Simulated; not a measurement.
# Magnetic state of GdS from several starts

A self-consistent run ends on one state, which hangs on the start. Several orders of GdS are therefore started and their energies compared.

Calculated with an electronic-structure code; PBEsol with U = 6 eV on Gd f; plane-wave spin-polarised DFT, collinear, default PAW files, self-consistent single point.

In doubt: warnings of the run leave room for a lower electronic state (step 4), so energies may not be the lowest and differences between runs may mislead.

### 1. The starting structure

It takes space group Fm-3m (No. 225, cubic). The conventional cell has a = 5.591 Å, b = 5.591 Å, c = 5.591 Å, α = 90.00°, β = 90.00°, γ = 90.00°. Nearest to Gd lie 6 S at 2.80 Å. S has 6 Gd at 2.80 Å nearest. Farther neighbours and most contacts between anions are not listed.

### 2. Start 1: ferro +

The density is converged from the given moments; the state reached depends on that start.

All moments start parallel, the simplest order.

Contents of input.yaml:

```yaml
crystal:
  lattice:
    - [0.0, 2.7955983963, 2.7955983963]
    - [2.7955983963, 0.0, 2.7955983963]
    - [2.7955983963, 2.7955983963, 0.0]
  atoms:
    - { symbol: Gd, position: [0.0, 0.0, 0.0], spin: 7.0 }
    - { symbol: S, position: [0.5, 0.5, 0.5] }
magnetization:
  spin_polarized: true
kpoints:
  mp_grid: { grid: [10, 10, 10] }
hamiltonian:
  xc: pbesol
  hubbard: { sites: [{ species: Gd, l: f, u_eff: 6.0 }] }
scf:
  occupations: { method: fermi_dirac, width: 0.05 }
checkpoint:
  write: ground.run
  compress: false
  write_wavefunctions: false
  write_every: 100000
```

Launch:

```console
> dft run input.yaml --threads 4 --pin off --max-ram 8192MiB --backend cpu --events-out ev --progress --plain --runs-dir out
```

Numbers of over 12 decimals in the logs are rounded to 6 here.

The log of the run:

```text
Gd: projections on atomic orbitals take those of the free atom [Kr 4d10] 4f7 5s2 5p6 5d1 6s2, of charge +0.00 (hamiltonian.pseudopotentials.projection_atoms); the dataset's partial waves leave at most 2.5e-4 of an orbital's norm unspanned inside its sphere
S: projections on atomic orbitals take those of the free atom [Ne] 3s2 3p4, of charge +0.00 (hamiltonian.pseudopotentials.projection_atoms); the dataset's partial waves leave at most 1.6e-7 of an orbital's norm unspanned inside its sphere
Engine: dft, aarch64-unknown-linux-gnu
Pseudopotentials: kind: paw
Pseudopotential: Gd, paw, valence charge 18, recommended cutoff 420 eV (normal), Gd.paw
Pseudopotential: S, paw, valence charge 6, recommended cutoff 420 eV (normal), S.paw
Functional definition: PBEsol
  exchange = pbesol_x
  correlation = pbesol_c
Crystal: 2 atoms, lattice volume = 43.697 Å³
Basis set: ecut = 420 eV, 869 PW (Γ)
Bands: 20, of which v1, the nominal top of the filled ones, is band 12 counted from 1 (11 counted from 0)
Symmetry: 48 space group operations
Space group: Fm-3m (ITA 225), of the structure as read, at distance tolerance 3.5e-5 Å
Magnetic group: BNS 225.116 (UNI 1618), of the structure as read, at distance tolerance 3.5e-5 Å
k-points: 47 of 1000
Non-local potential: Gd, projectors of the file, l = 0: 3, l = 1: 2, l = 2: 2, l = 3: 3
Non-local potential: S, projectors of the file, l = 0: 2, l = 1: 2, l = 2: 2
PAW form: soft (Blöchl's): semilocal exchange-correlation on the pseudo side does not see the compensation charge
PAW frozen core: Gd, regenerated for the run's functional, and the local potential with it (the file was generated under x = pbe(κ = 0.804, μ = 0.219515), c = pbe(β = 0.066725))
PAW frozen core: S, regenerated for the run's functional, and the local potential with it (the file was generated under x = pbe(κ = 0.804, μ = 0.219515), c = pbe(β = 0.066725))
PAW one-centre angular grid: Gd, 590 points (default); XC on 64 Gauss nodes
PAW one-centre angular grid: S, 110 points (default); XC on 64 Gauss nodes
Initial density: superposition of atomic densities (chi_scale 0.1, normalization cell, long waves kept (reshape's long-wave potential 0.00 eV rms))
Starting moments: Σ|m| = 7 μB on 1 of 2 sites
Initial wavefunctions: pseudopotential atomic-orbital guess
Functional: x = pbesol(κ = 0.804, μ = 0.123457), c = pbesol(β = 0.046)
iter 1 solved again at ethr=1.38e-3 eV; its pass at ethr=3.10e-3 eV (dr2=3.31e-1 eV) is discarded
SCF iter   1: F=—  HF=-10116.375663 eV  |F-HF|=—  |Δ(HF+E_count)|=         —  Δρ=3.07e-2 (↑2.60e-2 ↓3.07e-2)  dr2=3.32e-1  dr2_m=2.34e-1  M=6.964 μB ∫|m|=7.046 μB  β_m=0.30  ethr=1.38e-3  ⟨swp⟩=1.0  Hψ=11983  notcnv=0
Mixer restart at iter 1: flushing history
preconditioner: auto → Kerker (q_TF=auto, 2.469 Å⁻¹)  [metal: Δε(μ)=0.036 eV  Ē_g=13.781 eV  σ=0.050 eV  W_gap=0.17  n_scr=14 (ndim 8)  ℏωp=26.3 eV  f_vac=0.000  D(μ)=1.84/eV (n_scr^D=14)]
spin=Collinear: Kerker preconditioning applied to the charge; magnetization (m = ρ↑ − ρ↓) channel mixes plain (no charge-response kernel on spin).
SCF iter   2: F=—  HF=-10116.433566 eV  |F-HF|=—  |Δ(HF+E_count)|=   5.79e-2  Δρ=2.75e-2 (↑1.75e-2 ↓2.75e-2)  dr2=1.42e-1  dr2_m=1.56e-1  M=7.011 μB ∫|m|=7.087 μB  β_m=0.65  ethr=1.38e-3  ⟨swp⟩=1.7  Hψ=2235  notcnv=0
SCF iter   3: F=—  HF=-10116.932915 eV  |F-HF|=—  |Δ(HF+E_count)|=   4.99e-1  Δρ=5.86e-3 (↑5.35e-3 ↓5.86e-3)  dr2=2.21e-3  dr2_m=1.14e-2  M=7.144 μB ∫|m|=7.212 μB  β_m=0.66  ethr=5.91e-4  ⟨swp⟩=3.0  Hψ=4493  notcnv=0  defer=3
SCF iter   4: F=—  HF=-10116.926644 eV  |F-HF|=—  |Δ(HF+E_count)|=   6.27e-3  Δρ=3.25e-3 (↑3.25e-3 ↓2.79e-3)  dr2=5.08e-3  dr2_m=2.91e-3  M=7.175 μB ∫|m|=7.243 μB  β_m=0.67  ethr=9.21e-6  ⟨swp⟩=2.6  Hψ=4413  notcnv=0  defer=51
SCF iter   5: F=—  HF=-10116.931948 eV  |F-HF|=—  |Δ(HF+E_count)|=   5.30e-3  Δρ=1.37e-3 (↑7.23e-4 ↓1.37e-3)  dr2=2.09e-3  dr2_m=9.57e-5  M=7.178 μB ∫|m|=7.247 μB  β_m=0.82  ethr=9.21e-6  ⟨swp⟩=2.1  Hψ=3657  notcnv=0  defer=50
SCF iter   6: F=—  HF=-10116.932055 eV  |F-HF|=—  |Δ(HF+E_count)|=   1.07e-4  Δρ=2.03e-4 (↑1.40e-4 ↓2.03e-4)  dr2=2.76e-5  dr2_m=5.72e-6  M=7.190 μB ∫|m|=7.261 μB  β_m=0.91  ethr=8.72e-6  ⟨swp⟩=2.0  Hψ=3443  notcnv=0  defer=50
SCF iter   7: F=—  HF=-10116.932109 eV  |F-HF|=—  |Δ(HF+E_count)|=   5.38e-5  Δρ=6.04e-5 (↑4.27e-5 ↓6.04e-5)  dr2=2.00e-6  dr2_m=7.04e-7  M=7.192 μB ∫|m|=7.263 μB  β_m=0.96  ethr=1.15e-7  ⟨swp⟩=2.0  Hψ=3005  notcnv=0  defer=50
SCF iter   8: F=—  HF=-10116.932113 eV  |F-HF|=—  |Δ(HF+E_count)|=   3.80e-6  Δρ=1.14e-5 (↑9.86e-6 ↓1.14e-5)  dr2=5.15e-8  dr2_m=3.42e-8  M=7.193 μB ∫|m|=7.264 μB  β_m=0.98  ethr=8.35e-9  ⟨swp⟩=2.0  Hψ=3035  notcnv=0  defer=50
SCF iter   9: F=-10116.932113 eV  HF=-10116.932113 eV  |F-HF|=8.04e-9  |Δ(HF+E_count)|=   2.23e-7  Δρ=3.04e-6 (↑3.04e-6 ↓2.86e-6)  dr2=1.49e-9  dr2_m=2.93e-9  M=7.193 μB ∫|m|=7.265 μB  ethr=2.15e-10  ⟨swp⟩=1.3  Hψ=5386  notcnv=0
SCF 1 converged in 9 iterations: F = -10116.932113 eV  dr2 = 1.49e-9
  greatest PAW one-centre occupation: 0.998 electrons in one spin orbital (limit 2), on the Gd atom at site 0 (counted from 0), in its partial waves of l = 0
SCF converged after 9 iterations
Magnetization: 7.1931 μB (15.5965 up, 8.4035 down)
Absolute magnetization: 7.2646 μB (∫|ρ↑−ρ↓|, with the PAW one-centre terms)
Spin contamination: 0.0094 ħ² per cell (⟨S²⟩ above its minimum at these occupations)
Per-site moments (μB) at R_I (Å): [(7.040651, 1.153184), (-0.032641, 1.153184)]
Free energy (F): -10116.932113 eV
Harris-Foulkes:  -10116.932113 eV  (|F-HF|=8.04e-9)
Internal energy: -10116.923868 eV  (E = F + TS)
E sigma→0 (E₀):  -10116.927990 eV
Entropy (-TS):   -0.008245 eV (-4.123 meV/atom)
Fermi energy:    13.780640 eV
--- Per-component energies (eV) ---
  E_band       = -14.517948
  E_kinetic    = 514.846676
  E_local      = -2147.929293  (includes V_loc(G=0)·N_el)
  E_nonlocal   = 316.250956
  E_hartree    = 887.357946
  E_xc         = -330.652029
  E_vxc        = -343.610081  (∫ρ·V_xc dr)
  E_hubbard    = 0.111552  (on-site DFT+U / exact-exchange correction)
  E_vhub       = -20.864588  (the Hubbard potential's part of the band-sum identity)
  E_paw        = -6929.104295  (= ΣΔE_a)
  E_vpaw       = -107.926668  (= ΣTr[D̂ρ^β])
  E_aug_tail   = 0.000002  (compensation charges beyond the density's cutoff)
  E_ewald      = -2428.528503
  E_core_change = 0.723120  (= ΣΔE_core)
  E_smearing   = -0.008245  (= −TS)
  E_closure    = -0.000000  (closes the sum)
  Σ components = -10116.932113   (vs F -10116.932113, Δ=0.00e0)
Occupation matrices written to <dir>
```

The job ended after 2.3 s (4 threads of Arm Neoverse V2, shared host; peak memory 0.42 GiB).

In the SCF lines HF is the Harris–Foulkes energy and dr2 the Hartree energy of the density residual, in eV; the loop may stop once dr2 is under the threshold and the program's other checks hold. Hψ counts applications of the Hamiltonian.

Site moment by atom:

```csv
atom,site moment (μB)
Gd1,7.04
S2,-0.03
```

The run ends ferromagnetic, with moments up to 7.04 μB.

### 3. Run 2 (antiferro q=(0,0,1/2) +−)

Wavevectors q are in fractions of the reciprocal vectors of the first cell as typed.

Now an order with opposed moments, at the same cutoff and smearing.

The cell is doubled to 4 atoms to hold this order.

input.yaml, the sections that differ from step 2:

```yaml
crystal:
  lattice:
    - [0.0, 2.7955983963, 2.7955983963]
    - [2.7955983963, 0.0, 2.7955983963]
    - [5.5911967926, 5.5911967926, 0.0]
  atoms:
    - { symbol: Gd, position: [0.0, 0.0, 0.0], spin: 7.0 }
    - { symbol: Gd, position: [0.0, 0.0, 0.5], spin: -7.0 }
    - { symbol: S, position: [0.5, 0.5, 0.25] }
    - { symbol: S, position: [0.5, 0.5, 0.75] }
kpoints:
  mp_grid: { grid: [10, 10, 5] }
# magnetization, hamiltonian, scf, checkpoint: as in step 2
```

The log of the run:

```text
[...]
Crystal: 4 atoms, lattice volume = 87.395 Å³
Basis set: ecut = 420 eV, 1731 PW (Γ)
Bands: 38, of which v1, the nominal top of the filled ones, is band 24 counted from 1 (23 counted from 0)
Symmetry: 12 space group operations
[...]
k-points: 58 of 500
[...]
Starting moments: Σ|m| = 14 μB on 2 of 4 sites
Starting magnetic order: antiferromagnet; a translation exchanges its spin sublattices: spin-degenerate at every k-point
[...]
SCF iter  10: F=-20233.909573 eV  HF=-20233.909573 eV  |F-HF|=1.98e-9  |Δ(HF+E_count)|=   2.84e-9  Δρ=1.24e-6 (↑1.24e-6 ↓1.24e-6)  dr2=2.40e-9  dr2_m=6.06e-10  M=0.000 μB ∫|m|=14.651 μB  ethr=9.12e-12  ⟨swp⟩=1.9  Hψ=6146  notcnv=0
SCF 1 converged in 10 iterations: F = -20233.909573 eV  dr2 = 2.40e-9
[...]
SCF converged after 10 iterations
Magnetization: 0.0000 μB (24.0000 up, 24.0000 down)
Absolute magnetization: 14.6514 μB (∫|ρ↑−ρ↓|, with the PAW one-centre terms)
[...]
Per-site moments (μB) at R_I (Å): [(7.070502, 1.153184), (-7.070502, 1.153184), (-3.9758702900460206e-16, 1.153184), (4.59661769116878e-16, 1.153184)]
Free energy (F): -20233.909573 eV
[...]
Internal energy: -20233.892705 eV  (E = F + TS)
E sigma→0 (E₀):  -20233.901139 eV
Entropy (-TS):   -0.016868 eV (-4.217 meV/atom)
Fermi energy:    13.731765 eV
[...]
Occupation matrices written to <dir>
```

Wall time 4.7 s (4 threads); peak memory 0.67 GiB.

Site moment by atom:

```csv
atom,site moment (μB)
Gd1,7.07
Gd2,-7.07
S3,0.00
S4,0.00
```

The run ends antiferromagnetic, with moments up to 7.07 μB, 11.3 meV an atom below the first run in free energy.

### 4. Start 3: antiferro q=(0,1/2,1/2) +−

The density is converged from the given moments; the state reached depends on that start.

This order needs a doubled cell of 4 atoms.

This run holds the same structure in another cell (b 3.954 → 7.907 Å, c 7.907 → 6.848 Å, α 60.0 → 30.0°, β 60.0 → 54.7°).

input.yaml, the sections that differ from step 3:

```yaml
crystal:
  lattice:
    - [0.0, 2.7955983963, 2.7955983963]
    - [5.5911967926, 0.0, 5.5911967926]
    - [5.5911967926, 2.7955983963, 2.7955983963]
  atoms:
    - { symbol: Gd, position: [0.0, 0.0, 0.0], spin: 7.0 }
    - { symbol: Gd, position: [0.0, 0.5, 0.0], spin: -7.0 }
    - { symbol: S, position: [0.5, 0.0, 0.5] }
    - { symbol: S, position: [0.5, 0.5, 0.5] }
kpoints:
  mp_grid: { grid: [10, 5, 10] }
# magnetization, hamiltonian, scf, checkpoint: as in step 3
```

The log of the run:

```text
[...]
Crystal: 4 atoms, lattice volume = 87.395 Å³
Basis set: ecut = 420 eV, 1715 PW (Γ)
Bands: 38, of which v1, the nominal top of the filled ones, is band 24 counted from 1 (23 counted from 0)
Symmetry: 16 space group operations
[...]
k-points: 63 of 500
[...]
Starting moments: Σ|m| = 14 μB on 2 of 4 sites
[...]
Absolute magnetization: 14.4025 μB (∫|ρ↑−ρ↓|, with the PAW one-centre terms)
[...]
Per-site moments (μB) at R_I (Å): [(7.030131, 1.153184), (-7.030131, 1.153184), (0.012709, 1.153184), (-0.012709, 1.153184)]
Free energy (F): -20233.867893 eV
[...]
Internal energy: -20233.849420 eV  (E = F + TS)
E sigma→0 (E₀):  -20233.858656 eV
Entropy (-TS):   -0.018473 eV (-4.618 meV/atom)
Fermi energy:    13.764337 eV
[...]
Occupation matrices written to <dir>
[key lines of the parts left out:]
SCF converged after 10 iterations
Magnetization: 0.0000 μB (24.0000 up, 24.0000 down)
```

Elapsed: 4.9 s, on 4 threads; peak memory 0.72 GiB.

Site moment by atom:

```csv
atom,site moment (μB)
Gd1,7.03
Gd2,-7.03
S3,0.01
S4,-0.01
```

The run ends antiferromagnetic, with moments up to 7.03 μB, 0.917 meV an atom below the first run in free energy.

### 5. The states side by side

Lowest of the starts tried; no proof of the ground state. Ranking, by row:

```csv
typed order,final state,order kept,energy over the lowest (meV an atom),energy (meV a magnetic atom),largest moment (μB),net moment (μB a cell),atoms
"antiferro q=(0,0,1/2) +-",antiferromagnetic,yes,0,0,7.071,0,4
"antiferro q=(0,1/2,1/2) +-",antiferromagnetic,yes,10.42,20.84,7.03,0,4
ferro +,ferromagnetic,yes,11.34,22.67,7.041,7.193,2
```

### 6. Check by the couplings

Couplings from a run on the lowest state (constrained moments), the nearest shells, then any above a tenth of the largest J:

```csv
pair,distance (Å),mean J (meV),range within the shell (meV)
Gd–Gd,3.95,-0.645,0.021
Gd–Gd,5.59,-1.65,0
Gd–Gd,6.85,0.296,0.11
Gd–Gd,7.91,0.0221,0.046
Gd–Gd,8.84,0.175,0.0062
Gd–Gd,9.68,-0.00155,0.028
Gd–Gd,10.46,-0.0378,0.048
```

With E = −Σ J e·e over ordered pairs, summed pair by pair out to 11.18 Å, the orders cost (meV a magnetic atom):

```csv
typed order,self-consistent,from the couplings
"antiferro q=(0,0,1/2) +-",0.0,0.0
"antiferro q=(0,1/2,1/2) +-",20.8,20.2
ferro +,22.7,17.9
```

### 7. Outcome

```yaml
lowest_state_found: antiferromagnetic (typed antiferro q=(0,0,1/2) +−)
largest_site_moment_in_that_state: 7.07 μB
net_moment_a_cell_in_that_state: 0 μB
next_state: antiferromagnetic, 20.8 meV a magnetic atom higher
```

What this shows: Of the runs that finished, the antiferromagnetic state from the start «antiferro q=(0,0,1/2) +−» lies lowest, with moments up to 7.07 μB, 21 meV a magnetic atom below the next, another antiferromagnetic state. The moments on Gd change by no more than 1 % between the orders, so they keep their size. A coupling run on the lowest state with moments reads a negative rotation (-1.3 meV a cell at q = (0.00, -0.50, 0.00) of its cell, a point of a coarse mesh), so another order, collinear or not, may lie lower; for orders in the ranking the self-consistent energies outweigh this reading. The couplings rank the orders otherwise than the self-consistent runs; why was not tested.

**Limits.** Only free energies at a smearing of 0.05 eV are compared; with states at the Fermi level the differences shift at zero width. Only 3 distinct collinear end states were compared; further patterns, canted and longer-period orders are not in the ranking. The cell is a computed entry of a database, at its computed volume; whether it is the phase that this substance takes at low temperature was not checked, so the results belong to this structure alone. The 4f shell is half filled, so it carries no orbital moment to first order.

[Logs and program files are shortened in this print: banners, set-up blocks, solver, clock and traceback lines can be left out without a mark of their own.]

[Logs are printed without paths, hosts, clocks, repeated set-up lines and the standing remarks that a program may print on its own settings, such as how far it seeks lower states.]

[Hosts, paths, dates, database ids (printed as entryN), source tags and the programs' standing remarks are cut or masked in the printed files.]

[Where a cell is said to come from a database of computed structures, the database is the Materials Project.]
